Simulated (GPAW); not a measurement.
# AgB2: convergence and level of theory in optics, part 2 of 2

How far do the settings move the optical read-outs of AgB2?

GPAW 26.7.0; DFT, PBE, plane-wave PAW (GPAW data sets), scalar-relativistic, RPA, optical limit.

So far. Step 4 (Dielectric function, RPA): The most distinct maxima of the Im ε (E ∥ x) lie at 1.38 and 7.21 eV, the highest at 1.38 eV.  Step 5 (Carrier damping, 0.4 eV): The most distinct maxima of the Im ε (base run) lie at 1.38 and 7.21 eV, the highest at 1.38 eV. 

**7. Tetrahedron sum**

Another way to do the sum over the zone.

This step: DFT, PBE, plane-wave PAW (GPAW data sets), scalar-relativistic, RPA, optical limit (GPAW 26.7.0).

Contents of df.py:

```python
from gpaw.response.df import DielectricFunction

df = DielectricFunction('full.gpw', frequencies={'type': 'nonlinear', 'domega0': 0.03, 'omega2': 8},
                        ecut=50,
                        eta=0.2,
                        nbands=25,
                        integrationmode='tetrahedron integration',
                        rate=0.03,
                        txt='df.txt')
for direction in ['x']:
    df.get_dielectric_function(xc='RPA', direction=direction, filename=f'df_{direction}.csv')
```

Started as:

```
OMP_NUM_THREADS=1 python df.py
```

Numbers of over 12 decimals in the logs are rounded to 6 here.

What it wrote:

```text
Using integrator: TetrahedronIntegrator
NonLinearFrequencyDescriptor(from 0.000 to 88.070 eV, 529 points)
Nonperiodic BCs:  [False False False]
Using integrator: TetrahedronIntegrator
NonLinearFrequencyDescriptor(from 0.000 to 88.070 eV, 529 points)
Nonperiodic BCs:  [False False False]
Using integrator: TetrahedronIntegrator

Calculating chi0 body with:
    Ground state adapter containing:
    Number of spins: 1
    Number of kpoints: 5832
    Number of irreducible kpoints: 370
    Number of completely occupied states: 10
    Number of partially occupied states: 13

[...]
In total 24 allowed symmetries.

370 groups of equivalent kpoints. 93.655693% reduction.

Calculating drude chi0 with:
    Number of frequency points:529
    Plasma frequency decay rate: 0.03 eV

    Ground state adapter containing:
    Number of spins: 1
    Number of kpoints: 5832
    Number of irreducible kpoints: 370
    Number of completely occupied states: 10
    Number of partially occupied states: 13

Symmetries of q_c:
    Direct symmetries (Uq -> q): 24
    Indirect symmetries (TUq -> q): 0
In total 24 allowed symmetries.

370 groups of equivalent kpoints. 93.655693% reduction.

Plasma frequency:
[[7.33+0.j 0.  +0.j 0.  +0.j]
 [0.  +0.j 7.33+0.j 0.  +0.j]
 [0.  +0.j 0.  +0.j 8.21+0.j]]
```

The job ended after 22 s (1 thread of Arm Neoverse V2, shared host; peak memory 0.25 GiB).

The tetrahedron sum gives smoother curves; where it departs from the point sum, at least one of the two isn't converged on this mesh.

The Im ε has structure finer than the step of the table below, so its rows give means over 1 eV, whole bins alone (the curve runs from 0.305 to 25.0 eV). Peaks (eV: height): base run 1.4: 11.6, 7.2: 10.4; tetrahedron sum 7.3: 10.0.

The runs together. Table of Im ε by photon energy; means over each step:

```csv
photon energy (eV),base run,tetrahedron sum
1,13.2,12.0
2,6.41,5.57
3,2.65,2.93
4,2.70,3.02
5,3.00,2.97
6,5.36,4.75
7,9.39,8.88
8,9.03,8.56
9,6.91,6.79
10,5.69,5.59
11,4.61,4.86
12,3.79,3.95
13,3.91,3.91
14,2.92,3.04
15,1.98,2.03
16,1.71,1.72
17,1.44,1.48
18,1.09,1.09
19,0.849,0.866
20,0.678,0.656
21,0.521,0.514
22,0.494,0.497
23,0.428,0.444
24,0.398,0.405
```

**8. Coarser mesh, 12×12×12**

A change of the response mesh tests the sum over the zone.

This step: DFT, PBE, plane-wave PAW (GPAW data sets), scalar-relativistic, bands at fixed density (GPAW 26.7.0).

Contents of nscf.py:

```python
from ase.dft.bandgap import bandgap
from gpaw import GPAW, FermiDirac

calc = GPAW('gs.gpw').fixed_density(kpts={'size': (12, 12, 12), 'gamma': True}, nbands=31, convergence={'bands': 25},
                                    occupations=FermiDirac(0.05), txt='nscf.txt')
print('gap (eV)', bandgap(calc, output=None)[0])
print('direct gap (eV)', bandgap(calc, direct=True, output=None)[0])
calc.write('full.gpw', mode='all')
```

Started as:

```
OMP_NUM_THREADS=1 python nscf.py
```

What it wrote:

```text
Diagonalizing LCAO Hamiltonian
Converting LCAO to pw mode
convergence criteria:
- Maximum integral of absolute [eigenst]ate change: 4e-08 eV^2 / valence electron
maximum number of iterations: 150

SCF iterations
|iter     |      energy | eigst |  dens |
|iter:   1||             | +2.35 |       |
|iter:   2||             | +0.41 |       |
|iter:   3||             | -1.39 |       |
|iter:   4||             | -3.14 |       |
|iter:   5||             | -4.65 |       |
|iter:   6||             | -6.39 |       |
|iter:   7||             | -7.45c|       |
SCF steps: 7
  __  _  _
 | _ |_)|_||  |
 |__||  | ||/\| - 26.7.0

Versions:
  Python: 3.12.14
  ASE:    3.29.0
  Numpy:  2.5.5
  Scipy:  1.18.1
  Libxc:  7.0.0

Input parameters:
  mode=PW(ecut=500.0),
  convergence={'bands': 25},
  gpts=array([16, 16, 18]),
  kpts=MonkhorstPack(size=(12, 12, 12), gamma=True),
  maxiter=150,
  nbands=31,
  occupations=Occupations(name='fermi-dirac', width=0.05, fixmagmom=False),
  parallel={},
  xc=XC(name='PBE')

--- standard output ---
gap (eV) 0.0
direct gap (eV) 0.0
```

It took 29 s on 1 thread; peak memory 0.2 GiB.

**9. Dielectric function on the coarser mesh, 12×12×12**

This step: DFT, PBE, plane-wave PAW (GPAW data sets), scalar-relativistic, RPA, optical limit (GPAW 26.7.0).

Edit df.py of step 7 so:

```diff
@@ -6,3 +6,2 @@
                         nbands=25,
-                        integrationmode='tetrahedron integration',
                         rate=0.03,
```

Started as:

```
OMP_NUM_THREADS=1 python df.py
```

What it wrote:

```text
Using integrator: PointIntegrator
NonLinearFrequencyDescriptor(from 0.000 to 89.005 eV, 530 points)
Nonperiodic BCs:  [False False False]
Using integrator: PointIntegrator
NonLinearFrequencyDescriptor(from 0.000 to 89.005 eV, 530 points)
Nonperiodic BCs:  [False False False]
Using integrator: PointIntegrator

Calculating chi0 body with:
    Ground state adapter containing:
    Number of spins: 1
    Number of kpoints: 1728
    Number of irreducible kpoints: 133
    Number of completely occupied states: 10
    Number of partially occupied states: 13

[...]
Integral kind: spectral function wings

Calculating drude chi0 with:
    Number of frequency points:530
    Plasma frequency decay rate: 0.03 eV

    Ground state adapter containing:
    Number of spins: 1
    Number of kpoints: 1728
    Number of irreducible kpoints: 133
    Number of completely occupied states: 10
    Number of partially occupied states: 13

Symmetries of q_c:
    Direct symmetries (Uq -> q): 24
    Indirect symmetries (TUq -> q): 0
In total 24 allowed symmetries.

133 groups of equivalent kpoints. 92.303241% reduction.

Integral kind: intraband
Plasma frequency:
[[6.41+0.j 0.  +0.j 0.  +0.j]
 [0.  +0.j 6.41+0.j 0.  +0.j]
 [0.  +0.j 0.  +0.j 7.07-0.j]]
```

It took 7.6 s on 1 thread; peak memory 0.23 GiB.

The sum runs over mesh points 0.20 Å⁻¹ apart with no interpolation, so peaks are partly noise of the mesh, and the Drude plasma energy, a sum over the Fermi surface, isn't converged.

The Im ε has structure finer than the step of the table below, so its rows give means over 1 eV, whole bins alone (the curve runs from 0.305 to 25.0 eV). Peaks (eV: height): base run 1.4: 11.6, 7.2: 10.4; dielectric function on the coarser mesh, 12×12×12 1.8: 8.41, 3.5: 3.54, 7.3: 11.3, 8.3: 9.60.

The runs together. The Im ε by photon energy; means over each step:

| photon energy (eV) | base run | dielectric function on the coarser mesh, 12×12×12 |
| --- | --- | --- |
| 1 | 13.2 | 9.58 |
| 2 | 6.41 | 5.77 |
| 3 | 2.65 | 3.01 |
| 4 | 2.70 | 2.48 |
| 5 | 3.00 | 3.14 |
| 6 | 5.36 | 5.36 |
| 7 | 9.39 | 9.70 |
| 8 | 9.03 | 8.97 |
| 9 | 6.91 | 6.87 |
| 10 | 5.69 | 5.59 |
| 11 | 4.61 | 4.68 |
| 12 | 3.79 | 3.70 |
| 13 | 3.91 | 3.95 |
| 14 | 2.92 | 2.92 |
| 15 | 1.98 | 1.97 |
| 16 | 1.71 | 1.72 |
| 17 | 1.44 | 1.42 |
| 18 | 1.09 | 1.07 |
| 19 | 0.849 | 0.895 |
| 20 | 0.678 | 0.643 |
| 21 | 0.521 | 0.535 |
| 22 | 0.494 | 0.501 |
| 23 | 0.428 | 0.417 |
| 24 | 0.398 | 0.386 |

**10. Results**

**Reading.** The carriers' damping of 0.03 eV is typed, not computed; it shapes the response at the lowest energies. In this version of GPAW the matrix elements of the optical limit are incomplete, which can lower ε − 1 by up to a tenth where first-row anions or d states rule, and shift it by more in d metals. GPAW's carrier term has the form −ωp²/(ω + i·rate)², which damps like twice the rate and fails at low energy, so the curves leave the lowest energies out. In the base run the sum runs over mesh points 0.13 Å⁻¹ apart with no interpolation, so peaks are partly noise of the mesh, and the Drude plasma energy, a sum over the Fermi surface, isn't converged.

[Machine, clock and banner lines and Python warnings are left out of the logs.]

[Logs are printed without paths, hosts, clocks, repeated set-up lines and the standing remarks that a program may print on its own settings, such as how far it seeks lower states.]

[Hosts, paths, dates, database ids (printed as entryN), source tags and the programs' standing remarks are cut or masked in the printed files.]
